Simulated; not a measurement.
# Charge state +1 of W_B in BP (F-43m)

Aim: the structure, spin and electronic states of W_B in BP (F-43m) with charge +1. The model is a cell of 54 host atoms with 1 B taken out and 1 W put in.

Program: an electronic-structure code. Level of theory: plane-wave PAW DFT, r2SCAN; relaxation and single points of a defect supercell at fixed charge in a uniform background. Results are calculated unless marked as measured.

## 1. Set-up

The cell holds 54 atoms: 26 B, 27 P and 1 W. Its edges and angles: a = 9.623 Å, b = 9.623 Å, c = 9.623 Å, α = 60.0°, β = 60.0°, γ = 60.0°. It derives from BP (space group F-43m). Nearest the centre at fractional (0.667, 0.333, 0.667): W47 at 0.00 Å, P22 at 1.96 Å, P40 at 1.96 Å, P24 at 1.96 Å, P28 at 1.96 Å, B41 at 3.21 Å, B35 at 3.21 Å, B29 at 3.21 Å. The cell carries charge +1.

The host's dielectric constants go in as inputs: 9.31 for the electrons alone, 9.42 with the ions, computed on the host (DFPT, PBEsol, on the r2SCAN cell), and a cell off the functional's own equilibrium shifts the ionic part.

The cell's shortest repeat is 9.6 Å.

The run is spin-polarised, with the moment locked to 2 μB.

## 2. Relaxation, r2SCAN

Each atom starts 0.05 Å or so off its site in a random direction: a symmetric start keeps its symmetry, and would miss off-centre moves and Jahn–Teller distortions. Forces are taken on a 2×2×2 shifted mesh. The cell holds 1 electron fewer than the neutral one, with a uniform background that keeps it neutral on the whole. The moment is locked at 2 μB to get this spin state; other moments, where tried, are runs of their own.

File qp1_M2.relax/input.yaml:

```yaml
crystal:
  lattice:
    - [0.0, 6.80455623, 6.80455623]
    - [6.80455623, 0.0, 6.80455623]
    - [6.80455623, 6.80455623, 0.0]
  atoms:
    - { symbol: B, position: [0.0, 0.0, 0.0] }
    - { symbol: P, position: [0.25, 0.25, 0.25] }
    - { symbol: B, position: [0.0, 0.0, 0.33333333] }
    - { symbol: P, position: [0.25, 0.25, 0.58333333] }
    - { symbol: B, position: [0.0, 0.0, 0.66666667] }
    - { symbol: P, position: [0.25, 0.25, 0.91666667] }
    - { symbol: B, position: [0.0, 0.33333333, 0.0] }
    - { symbol: P, position: [0.25, 0.58333333, 0.25] }
    - { symbol: B, position: [0.0, 0.33333333, 0.33333333] }
    - { symbol: P, position: [0.25, 0.58333333, 0.58333333] }
    - { symbol: B, position: [0.0, 0.33333333, 0.66666667] }
    - { symbol: P, position: [0.25, 0.58333333, 0.91666667] }
    - { symbol: B, position: [0.0, 0.66666667, 0.0] }
    - { symbol: P, position: [0.25, 0.91666667, 0.25] }
    - { symbol: B, position: [0.0, 0.66666667, 0.33333333] }
    - { symbol: P, position: [0.25, 0.91666667, 0.58333333] }
    - { symbol: B, position: [0.0, 0.66666667, 0.66666667] }
    - { symbol: P, position: [0.25, 0.91666667, 0.91666667] }
    - { symbol: B, position: [0.33333333, 0.0, 0.0] }
    - { symbol: P, position: [0.58333333, 0.25, 0.25] }
    - { symbol: B, position: [0.33333333, 0.0, 0.33333333] }
    - { symbol: P, position: [0.58333333, 0.25, 0.58333333] }
    - { symbol: B, position: [0.33333333, 0.0, 0.66666667] }
    - { symbol: P, position: [0.58333333, 0.25, 0.91666667] }
    - { symbol: B, position: [0.33333333, 0.33333333, 0.0] }
    - { symbol: P, position: [0.58333333, 0.58333333, 0.25] }
    - { symbol: B, position: [0.33333333, 0.33333333, 0.33333333] }
    - { symbol: P, position: [0.58333333, 0.58333333, 0.58333333] }
    - { symbol: B, position: [0.33333333, 0.33333333, 0.66666667] }
    - { symbol: P, position: [0.58333333, 0.58333333, 0.91666667] }
    - { symbol: B, position: [0.33333333, 0.66666667, 0.0] }
    - { symbol: P, position: [0.58333333, 0.91666667, 0.25] }
    - { symbol: B, position: [0.33333333, 0.66666667, 0.33333333] }
    - { symbol: P, position: [0.58333333, 0.91666667, 0.58333333] }
    - { symbol: B, position: [0.33333333, 0.66666667, 0.66666667] }
    - { symbol: P, position: [0.58333333, 0.91666667, 0.91666667] }
    - { symbol: B, position: [0.66666667, 0.0, 0.0] }
    - { symbol: P, position: [0.91666667, 0.25, 0.25] }
    - { symbol: B, position: [0.66666667, 0.0, 0.33333333] }
    - { symbol: P, position: [0.91666667, 0.25, 0.58333333] }
    - { symbol: B, position: [0.66666667, 0.0, 0.66666667] }
    - { symbol: P, position: [0.91666667, 0.25, 0.91666667] }
    - { symbol: B, position: [0.66666667, 0.33333333, 0.0] }
    - { symbol: P, position: [0.91666667, 0.58333333, 0.25] }
    - { symbol: B, position: [0.66666667, 0.33333333, 0.33333333] }
    - { symbol: P, position: [0.91666667, 0.58333333, 0.58333333] }
    - { symbol: W, position: [0.66666667, 0.33333333, 0.66666667], spin: 2.0 }
    - { symbol: P, position: [0.91666667, 0.58333333, 0.91666667] }
    - { symbol: B, position: [0.66666667, 0.66666667, 0.0] }
    - { symbol: P, position: [0.91666667, 0.91666667, 0.25] }
    - { symbol: B, position: [0.66666667, 0.66666667, 0.33333333] }
    - { symbol: P, position: [0.91666667, 0.91666667, 0.58333333] }
    - { symbol: B, position: [0.66666667, 0.66666667, 0.66666667] }
    - { symbol: P, position: [0.91666667, 0.91666667, 0.91666667] }
  host:
    repeats: [3, 3, 3]
    atoms:
      - { symbol: B, position: [0.0, 0.0, 0.0] }
      - { symbol: P, position: [0.75, 0.75, 0.75] }
total_charge: 1
basis:
  ecutwfc: 500
  xc_grid: 2
hamiltonian:
  xc: r2scan
  pseudopotentials: { kind: paw, paw: { folder: soft_1 } }
kpoints:
  mp_grid: { grid: [2, 2, 2], shift: [0.5, 0.5, 0.5] }
magnetization:
  spin_polarized: true
  initial_magnetization: 2
  spin_locking: { lock_magnetization: hard }
scf:
  occupations: { method: fixed }
  max_iter: 80
output:
  forces: true
  charged_corrections:
    epsilon: 9.31
    static_epsilon: 9.42
    defect_position: [0.666667, 0.333333, 0.666667]
relax:
  f_tol: 0.02
  max_steps: 80
  random_displacement: { amplitude: 0.05, seed: 1812 }
checkpoint:
  write: "../qp1_M2.relax.run"
  compress: false
  write_wavefunctions: true
  write_every: 100000
```

Command:

```bash
> dft run input.yaml --threads 4 --pin off --max-ram 7536MiB --backend cpu --events-out ev --progress --plain --runs-dir out
```

Numbers of over 12 decimals in the logs are rounded to 6 here.

The program printed:

```text
[... repeated set-up lines and file paths are left out, and long positions are rounded to six places ...]
Warning: This run holds its total moment fixed (magnetization.spin_locking.lock_magnetization: hard) and mixes its density by anderson or broyden (scf.mixing.algorithm, typed or taken by auto). [...]
Engine: dft, aarch64-unknown-linux-gnu
Pseudopotentials: kind: paw
Pseudopotential: B, paw, valence charge 3, recommended cutoff 500 eV (meta_gga), soft_1/B.paw
Pseudopotential: P, paw, valence charge 5, recommended cutoff 500 eV (meta_gga), soft_1/P.paw
Pseudopotential: W, paw, valence charge 14, recommended cutoff 500 eV (meta_gga), soft_1/W.paw
Functional definition: r2SCAN
  parameter k0 = 0.174
  parameter k1 = 0.065
  parameter a1 = 4.9479
  exchange = r2scan_x(k0 = k0, k1 = k1, a1 = a1)
  correlation = r2scan_c
Crystal: 54 atoms, lattice volume = 630.129 Å³
Basis set: ecut = 500 eV, 16049 PW (Γ), exchange–correlation on 144×144×144 points (8 copies of the dense FFT grid, shifted against one another)
Bands: 168, of which v1, the nominal top of the filled ones, is band 113 counted from 1 (112 counted from 0)
Symmetry: 1 space group operations
k-points: 4 of 8 (time reversal used)
Non-local potential: B, projectors of the file, l = 0: 2, l = 1: 2, l = 2: 1
Non-local potential: P, projectors of the file, l = 0: 2, l = 1: 2, l = 2: 1
Non-local potential: W, projectors of the file, l = 0: 3, l = 1: 2, l = 2: 2, l = 3: 1
PAW form: soft (Blöchl's): semilocal exchange-correlation on the pseudo side does not see the compensation charge
PAW frozen core: B, regenerated for the run's functional (the file was generated under x = pbe(κ = 0.804, μ = 0.219515), c = pbe(β = 0.066725))
PAW frozen core: P, regenerated for the run's functional (the file was generated under x = pbe(κ = 0.804, μ = 0.219515), c = pbe(β = 0.066725))
PAW frozen core: W, regenerated for the run's functional (the file was generated under x = pbe(κ = 0.804, μ = 0.219515), c = pbe(β = 0.066725))
PAW one-centre angular grid: B, 302 points (default); XC on 223 of its mesh's 2233 points in the sphere
PAW one-centre angular grid: P, 302 points (default); XC on 160 Gauss nodes
PAW one-centre angular grid: W, 590 points (default); XC on 160 Gauss nodes
Initial density: superposition of atomic densities (chi_scale 0.1, normalization cell)
Starting moments: Σ|m| = 2 μB on 1 of 54 sites
Initial wavefunctions: pseudopotential atomic-orbital guess
Functional: x = r2scan, c = r2scan; τ floored in thin density (d = 2e-4 eV/Å³)
SCF iter   1: F=—  HF=-34998.987073 eV  |F-HF|=—  |Δ(HF+E_count)|=         —  Δρ=4.77e-2 (↑4.33e-2 ↓4.77e-2)  dr2=6.08e1  dr2_τ=1.71e0  dr2_m=1.09e0  M=2.000 μB ∫|m|=2.084 μB  β_m=1.20  ethr=3.10e-3  ⟨swp⟩=6.2  Hψ=4976  notcnv=0  defer=408
preconditioner: auto → Resta (q_TF=auto, 2.300 Å⁻¹)  ε∞=4.6  [insulator: Δε(μ)=0.029 eV  Ē_g=11.507 eV  n_scr=136 (ndim 8)  ℏωp=21.8 eV  f_vac=0.000  ε∞_Penn≈4.6]
spin=Collinear: Resta preconditioning applied to the charge; magnetization (m = ρ↑ − ρ↓) channel mixes plain (no charge-response kernel on spin).
SCF iter   2: F=—  HF=-34991.102203 eV  |F-HF|=—  |Δ(HF+E_count)|=    7.88e0  Δρ=3.02e-2 (↑3.01e-2 ↓3.02e-2)  dr2=2.24e1  dr2_τ=1.38e-1  dr2_m=9.84e-2  M=2.000 μB ∫|m|=2.094 μB  β_m=1.20  ethr=3.10e-3  ⟨swp⟩=3.4  Hψ=2377  notcnv=0  defer=419  κ⁻¹=1.0e0(r=1)
SCF iter   3: F=—  HF=-34988.951934 eV  |F-HF|=—  |Δ(HF+E_count)|=    2.15e0  Δρ=1.75e-2 (↑1.75e-2 ↓1.75e-2)  dr2=7.36e0  dr2_τ=3.08e-2  dr2_m=1.89e-2  M=2.000 μB ∫|m|=2.247 μB  β_m=1.20  ethr=3.10e-3  ⟨swp⟩=2.6  Hψ=1626  notcnv=0  defer=415  κ⁻¹=1.3e-1(r=2)
SCF iter   4: F=—  HF=-34988.133578 eV  |F-HF|=—  |Δ(HF+E_count)|=   8.18e-1  Δρ=6.14e-3 (↑6.14e-3 ↓5.90e-3)  dr2=8.80e-1  dr2_τ=7.41e-3  dr2_m=8.98e-3  M=2.000 μB ∫|m|=2.307 μB  β_m=1.20  ethr=3.10e-3  ⟨swp⟩=3.0  Hψ=2071  notcnv=0  defer=419  κ⁻¹=3.0e-2(r=3)
SCF iter   5: F=—  HF=-34988.155588 eV  |F-HF|=—  |Δ(HF+E_count)|=   2.20e-2  Δρ=3.15e-3 (↑3.15e-3 ↓3.14e-3)  dr2=2.76e-1  dr2_τ=7.02e-4  dr2_m=4.91e-4  M=2.000 μB ∫|m|=2.226 μB  β_m=1.20  ethr=3.90e-4  ⟨swp⟩=2.2  Hψ=1083  notcnv=0  defer=424  κ⁻¹=3.7e-3(r=4)
SCF iter   6: F=—  HF=-34988.153484 eV  |F-HF|=—  |Δ(HF+E_count)|=   2.10e-3  Δρ=1.01e-3 (↑1.01e-3 ↓1.01e-3)  dr2=1.85e-2  dr2_τ=3.54e-4  dr2_m=6.28e-4  M=2.000 μB ∫|m|=2.199 μB  β_m=1.20  ethr=1.22e-4  ⟨swp⟩=3.0  Hψ=1956  notcnv=0  defer=424  κ⁻¹=9.4e-4(r=5)
SCF iter   7: F=—  HF=-34988.159243 eV  |F-HF|=—  |Δ(HF+E_count)|=   5.76e-3  Δρ=5.99e-4 (↑5.99e-4 ↓5.88e-4)  dr2=4.78e-3  dr2_τ=1.18e-4  dr2_m=2.04e-5  M=2.000 μB ∫|m|=2.206 μB  β_m=1.20  ethr=8.17e-6  ⟨swp⟩=3.0  Hψ=1840  notcnv=0  defer=424  κ⁻¹=6.4e-5(r=6)
SCF iter   8: F=—  HF=-34988.161304 eV  |F-HF|=—  |Δ(HF+E_count)|=   2.06e-3  Δρ=2.79e-4 (↑2.69e-4 ↓2.79e-4)  dr2=8.88e-4  dr2_τ=2.63e-5  dr2_m=1.02e-5  M=2.000 μB ∫|m|=2.213 μB  β_m=1.20  ethr=2.11e-6  ⟨swp⟩=3.0  Hψ=2148  notcnv=0  defer=424  κ⁻¹=1.9e-5(r=7)
SCF iter   9: F=—  HF=-34988.161882 eV  |F-HF|=—  |Δ(HF+E_count)|=   5.79e-4  Δρ=9.02e-5 (↑7.96e-5 ↓9.02e-5)  dr2=1.23e-4  dr2_τ=1.21e-6  dr2_m=4.08e-6  M=2.000 μB ∫|m|=2.213 μB  β_m=1.20  ethr=3.93e-7  ⟨swp⟩=2.5  Hψ=1843  notcnv=0  defer=424  κ⁻¹=2.7e-6(r=8)
SCF iter  10: F=—  HF=-34988.161944 eV  |F-HF|=—  |Δ(HF+E_count)|=   6.13e-5  Δρ=2.61e-5 (↑2.61e-5 ↓2.34e-5)  dr2=1.20e-5  dr2_τ=2.16e-7  dr2_m=3.68e-7  M=2.000 μB ∫|m|=2.209 μB  β_m=1.20  ethr=5.43e-8  ⟨swp⟩=2.4  Hψ=1851  notcnv=0  defer=424  κ⁻¹=1.2e-6(r=8)
SCF iter  11: F=-34988.161942 eV  HF=-34988.161944 eV  |F-HF|=1.43e-6  |Δ(HF+E_count)|=   6.17e-8  Δρ=1.26e-5 (↑1.21e-5 ↓1.26e-5)  dr2=2.59e-6  dr2_τ=7.25e-8  dr2_m=5.97e-8  M=2.000 μB ∫|m|=2.209 μB  ethr=4.42e-9  ⟨swp⟩=4.0  Hψ=3574  notcnv=0
SCF 1 converged in 11 iterations: F = -34988.161942 eV  dr2 = 2.59e-6
  greatest PAW one-centre occupation: 1.000 electrons in one spin orbital (limit 2), on the W atom at site 46 (counted from 0), in its partial waves of l = 0
relax step   1: F+E_penalty+E_count = -34988.16194228 eV  Δ(F+E_penalty+E_count) = +0.000e0 eV  max|allowed force component| = 9.128e0 eV/Å  Δτ_max = 0.0000 Å  (11 SCF iters, dr2 threshold 1.00e-5 eV, accepted)
[... the SCF cycles and remarks between the steps are left out from here to the last step ...]
relax step   2: F+E_penalty+E_count = -34994.87776028 eV  Δ(F+E_penalty+E_count) = -6.716e0 eV  max|allowed force component| = 2.951e0 eV/Å  Δτ_max = 0.1949 Å  (7 SCF iters, dr2 threshold 1.00e-4 eV, accepted)
relax step   3: F+E_penalty+E_count = -34996.53314317 eV  Δ(F+E_penalty+E_count) = -1.655e0 eV  max|allowed force component| = 3.229e-1 eV/Å  Δτ_max = 0.1577 Å  (7 SCF iters, dr2 threshold 1.00e-4 eV, accepted)
relax step   4: F+E_penalty+E_count = -34996.55901373 eV  Δ(F+E_penalty+E_count) = -2.587e-2 eV  max|allowed force component| = 7.182e-2 eV/Å  Δτ_max = 0.0208 Å  (7 SCF iters, dr2 threshold 6.51e-6 eV, accepted)
SCF iter   1: F=—  HF=-34996.559075 eV  |F-HF|=—  |Δ(HF+E_count)|=         —  Δρ=2.33e-4 (↑2.33e-4 ↓2.33e-4)  dr2=5.38e-4  dr2_τ=7.38e-4  dr2_m=1.46e-4  M=2.000 μB ∫|m|=2.250 μB  β_m=1.20  ethr=4.13e-6  ⟨swp⟩=5.5  Hψ=2702  notcnv=0  defer=423
SCF iter   2: F=—  HF=-34996.560473 eV  |F-HF|=—  |Δ(HF+E_count)|=   1.40e-3  Δρ=1.26e-4 (↑1.26e-4 ↓1.24e-4)  dr2=2.45e-4  dr2_τ=2.18e-6  dr2_m=1.51e-6  M=2.000 μB ∫|m|=2.250 μB  β_m=1.20  ethr=2.38e-7  ⟨swp⟩=2.4  Hψ=2330  notcnv=0  defer=423  κ⁻¹=1.0e0(r=1)
SCF iter   3: F=—  HF=-34996.560467 eV  |F-HF|=—  |Δ(HF+E_count)|=   5.63e-6  Δρ=8.43e-5 (↑8.39e-5 ↓8.43e-5)  dr2=1.03e-4  dr2_τ=8.54e-7  dr2_m=4.29e-8  M=2.000 μB ∫|m|=2.250 μB  β_m=1.20  ethr=1.08e-7  ⟨swp⟩=1.5  Hψ=953  notcnv=0  defer=423  κ⁻¹=3.7e-2(r=2)
SCF iter   4: F=—  HF=-34996.560481 eV  |F-HF|=—  |Δ(HF+E_count)|=   1.35e-5  Δρ=2.47e-5 (↑2.38e-5 ↓2.47e-5)  dr2=1.01e-5  dr2_τ=1.19e-7  dr2_m=6.49e-8  M=2.000 μB ∫|m|=2.250 μB  β_m=1.20  ethr=4.57e-8  ⟨swp⟩=2.4  Hψ=1952  notcnv=0  defer=423  κ⁻¹=3.3e-3(r=3)
SCF iter   5: F=—  HF=-34996.560257 eV  |F-HF|=—  |Δ(HF+E_count)|=   2.23e-4  Δρ=1.05e-5 (↑1.05e-5 ↓1.02e-5)  dr2=2.29e-6  dr2_τ=1.57e-8  dr2_m=3.33e-9  M=2.000 μB ∫|m|=2.249 μB  β_m=1.20  ethr=4.46e-9  ⟨swp⟩=2.0  Hψ=1841  notcnv=0  defer=423  κ⁻¹=1.2e-3(r=4)
SCF iter   6: F=—  HF=-34996.560258 eV  |F-HF|=—  |Δ(HF+E_count)|=   4.99e-7  Δρ=3.88e-6 (↑3.88e-6 ↓3.81e-6)  dr2=3.65e-7  dr2_τ=4.00e-9  dr2_m=2.37e-9  M=2.000 μB ∫|m|=2.249 μB  β_m=1.20  ethr=1.01e-9  ⟨swp⟩=2.5  Hψ=1850  notcnv=0  defer=423  κ⁻¹=2.8e-4(r=5)
SCF iter   7: F=-34996.560258 eV  HF=-34996.560258 eV  |F-HF|=1.94e-8  |Δ(HF+E_count)|=   9.95e-8  Δρ=1.85e-6 (↑1.85e-6 ↓1.81e-6)  dr2=6.35e-8  dr2_τ=5.17e-10  dr2_m=2.26e-10  M=2.000 μB ∫|m|=2.249 μB  ethr=4.42e-11  ⟨swp⟩=5.0  Hψ=3669  notcnv=0
SCF 5 converged in 7 iterations: F = -34996.560258 eV  dr2 = 6.35e-8
relax step   5: F+E_penalty+E_count = -34996.56025783 eV  Δ(F+E_penalty+E_count) = -1.244e-3 eV  max|allowed force component| = 1.986e-2 eV/Å  Δτ_max = 0.0058 Å  (7 SCF iters, accepted)
NSCF: frozen V_eff on 4 k-points
the band table was solved once a step of the walk had ended and its energy, with any forces and stress, was formed, with the checks that follow a solve (8244 applications of the Hamiltonian). They found nothing against the state; [...]
iter 1 solved again at ethr=2.82e-11 eV; its pass at ethr=3.10e-3 eV (dr2=6.36e-8 eV) is discarded
SCF iter   1: F=—  HF=-34996.560258 eV  |F-HF|=—  |Δ(HF+E_count)|=         —  Δρ=1.85e-6 (↑1.85e-6 ↓1.81e-6)  dr2=6.36e-8  dr2_τ=5.17e-10  dr2_m=2.26e-10  M=2.000 μB ∫|m|=2.249 μB  β_m=1.20  ethr=2.82e-11  ⟨swp⟩=1.0  Hψ=3760  notcnv=0
SCF iter   2: F=-34996.560258 eV  HF=-34996.560258 eV  |F-HF|=1.37e-8  |Δ(HF+E_count)|=   1.09e-8  Δρ=1.38e-6 (↑1.38e-6 ↓1.37e-6)  dr2=3.61e-8  dr2_τ=2.62e-10  dr2_m=1.20e-11  M=2.000 μB ∫|m|=2.249 μB  ethr=2.81e-11  ⟨swp⟩=3.0  Hψ=2386  notcnv=0
SCF 6 converged in 2 iterations: F = -34996.560258 eV  dr2 = 3.61e-8
NSCF: frozen V_eff on 4 k-points
the band table was solved once a step of the walk had ended and its energy, with any forces and stress, was formed, with the checks that follow a solve (4982 applications of the Hamiltonian). They found nothing against the state; [...]
SCF converged after 2 iterations
Stability not checked: this state was not tested for a lower state beside it, because the mixer in use, unlike msr1, does not test its closes by its own steps (another_mixer; see scf.mixing.algorithm and scf.lower_state_search)
Magnetization: 2.0000 μB (114.0000 up, 112.0000 down)
Absolute magnetization: 2.2542 μB (∫|ρ↑−ρ↓|, with the PAW one-centre terms)
Spin contamination: 0.0151 ħ² per cell (⟨S²⟩ above its minimum at these occupations)
Per-site moments (μB) at R_I (Å): [(0.000131486, 0.807660), (0.00503751, 0.796894), (0.000106987, 0.807588), [... 51 left out ...]
Free energy (F): -34996.560258 eV
Harris-Foulkes:  -34996.560258 eV  (|F-HF|=1.37e-8)
Internal energy: -34996.560258 eV  (E = F + TS)
E sigma→0 (E₀):  -34996.560258 eV
Fermi energy:    9.457465 (↑ 9.457465, ↓ 9.301774) eV
--- Per-component energies (eV) ---
  E_band       = 328.313394
  E_kinetic    = 3647.903013
  E_local      = -2970.093996  (includes V_loc(G=0)·N_el)
  E_nonlocal   = 1020.079970
  E_hartree    = 1042.208752
  E_xc         = -2958.201478
  E_vxc        = -3153.155589  (∫ρ·V_xc dr)
  E_paw        = -25962.035873  (= ΣΔE_a)
  E_vpaw       = -445.774294  (= ΣTr[D̂ρ^β])
  E_aug_tail   = 0.000076  (compensation charges beyond the density's cutoff)
  E_vtau       = 144.936763  (kinetic-family band-sum trace: ∫τ·v_τ [+ j·A + Jᵃ·Aᵃ] dr)
  E_ewald      = -8812.900329
  E_core_change = -3.520392  (= ΣΔE_core)
  E_smearing   = -0.000000  (= −TS)
  E_closure    = -0.000000  (closes the sum)
  E_deformation_potential = 16.796514  (in the stress; not in F)
  Σ components = -34996.560258   (vs F -34996.560258, Δ=0.00e0)
--- Forces (eV/Å), atoms counted from 1 ---
  atom   1  B     -0.00094831     0.00169298     0.00151195
  atom   2  P     -0.00319095    -0.00217419     0.00255642
  [... 19 atoms left out ...]
  atom  22  P      0.00001363    -0.01984528    -0.00507573
  [... 1 atom left out ...]
  atom  24  P      0.01200489    -0.00055266     0.00022724
  atom  25  B      0.00669239     0.00715728    -0.00468041
  [... 2 atoms left out ...]
  atom  28  P      0.00305098     0.01924041     0.01332765
  atom  29  B      0.00167099     0.00186338     0.00100499
  [... 5 atoms left out ...]
  atom  35  B      0.00090613     0.00161328    -0.00641922
  [... 4 atoms left out ...]
  atom  40  P      0.00278091     0.00356152     0.00342873
  atom  41  B      0.00038354     0.00983612     0.00361601
  [... 3 atoms left out ...]
  atom  45  B     -0.00107750     0.00342824     0.00437138
  [... 1 atom left out ...]
  atom  47  W     -0.01985160    -0.00461669    -0.01520696
  [... 7 atoms left out ...]
  max |Σ_I F_I| component: 1.47e-3 eV/Å
--- Charged-cell corrections in eV (Makov–Payne, q = +1.000 e, ε = 9.420) ---
  F (periodic)     = -34996.560258  (uncorrected; the corrections below are reported, never added to it)
  E_corr1          = +0.257494  (monopole, q²α_M/2εL)
  F Makov-Payne    = -34996.302764  (F + E_corr1; no measured alignment; for a localised charge, not one spread in a band: unchecked)
  no potential alignment in this run, which stands beside a crystal: run the host's input off dft write-host-input, and read the two finished runs by dft place-levels (neither reads a slab, a wire or a sheet, whose cell leaves a vacuum)
--- Band table (eV; the first three rows and the last of 8) ---
  k-point 0 ↑: bands = ["-65.5385", "-29.5399", "-29.5389", "-29.5288", [... 160 left out ...] "16.1001", "16.4646", "16.5207", "16.5213"]
  k-point 1 ↑: bands = ["-65.5385", "-29.5399", "-29.5389", "-29.5288", [... 160 left out ...] "16.0180", "16.0610", "16.1893", "16.2711"]
  [... further k-points left out ...]
--- Relaxed structure (5 steps of the walk, 5 accepted, 0 SCFs on fresh bases) ---
  F+E_penalty+E_count = -34996.56025783 eV   max|allowed force component| = 1.986e-2 eV/Å
  atoms:
    - { symbol: B, position: [-0.000509, 0.000180, 0.000296] }
    - { symbol: P, position: [0.248993, 0.250657, 0.249661] }
    [... 19 atoms left out ...]
    - { symbol: P, position: [0.570017, 0.237524, 0.570777] }
    [... 1 atom left out ...]
    - { symbol: P, position: [0.571094, 0.238745, 0.951825] }
    - { symbol: B, position: [0.326775, 0.334861, 0.003727] }
    [... 2 atoms left out ...]
    - { symbol: P, position: [0.570633, 0.619231, 0.571686] }
    - { symbol: B, position: [0.326349, 0.334813, 0.667799] }
    [... 5 atoms left out ...]
    - { symbol: B, position: [0.326454, 0.671124, 0.667764] }
    [... 4 atoms left out ...]
    - { symbol: P, position: [0.951005, 0.238954, 0.571720] }
    - { symbol: B, position: [0.666984, -0.006026, 0.667827] }
    [... 3 atoms left out ...]
    - { symbol: B, position: [0.667024, 0.334783, 0.327138] }
    [... 1 atom left out ...]
    - { symbol: W, position: [0.664877, 0.333172, 0.665724] }
    [... 7 atoms left out ...]
```

Wall time 5.7 min (4 threads of Arm Neoverse V1, shared host); peak memory 3.7 GiB; 22 min of CPU time.

The steps of the relaxation:

| step | energy less that of the first step (eV) | largest force component (eV/Å) |
| --- | --- | --- |
| 1 | 0.0000 | 9.1284 |
| 2 | -6.7158 | 2.9514 |
| 3 | -8.3712 | 0.3229 |
| 4 | -8.3971 | 0.0718 |
| 5 | -8.3983 | 0.0199 |

The atoms that moved most (Å, from the sites as typed, ahead of the random displacement, the mean shift of all atoms taken out):

| atom | dx | dy | dz | length |
| --- | --- | --- | --- | --- |
| P22 | -0.173 | -0.170 | -0.172 | 0.298 |
| P28 | 0.163 | -0.160 | 0.161 | 0.279 |
| P24 | 0.160 | 0.162 | -0.157 | 0.276 |
| P40 | -0.157 | 0.160 | 0.162 | 0.276 |
| B41 | -0.035 | 0.016 | -0.036 | 0.053 |
| B45 | -0.035 | -0.034 | 0.015 | 0.051 |
| B29 | 0.015 | -0.034 | -0.034 | 0.051 |
| B35 | 0.035 | -0.034 | -0.013 | 0.051 |

The largest force component ends at 0.0199 eV/Å, within the tolerance of 0.02 eV/Å. The energy fell by 8.40 eV, counted from the randomly displaced start.

Neighbours of W47 at the end:

| atom | distance (Å) |
| --- | --- |
| P22 | 2.243 |
| P28 | 2.248 |
| P24 | 2.248 |
| P40 | 2.248 |
| B29 | 3.240 |
| B45 | 3.240 |
| B41 | 3.244 |
| B51 | 3.252 |
| B25 | 3.253 |
| B35 | 3.254 |
| B5 | 3.255 |
| B9 | 3.255 |
| B37 | 3.257 |
| B53 | 3.267 |
| B43 | 3.271 |
| B11 | 3.271 |

(Continued in part 2 of 2.)

[Logs are printed without paths, hosts, clocks, repeated set-up lines and the standing remarks that a program may print on its own settings, such as how far it seeks lower states.]

[Hosts, paths, dates, database ids (printed as entryN), source tags and the programs' standing remarks are cut or masked in the printed files.]

[A defect's name tells the site on which it was built; relaxed atoms can leave that site.]

[For some hosts the program warned that the k-mesh of the response run may be too coarse for force constants and the static dielectric constant; such warnings are not shown here.]
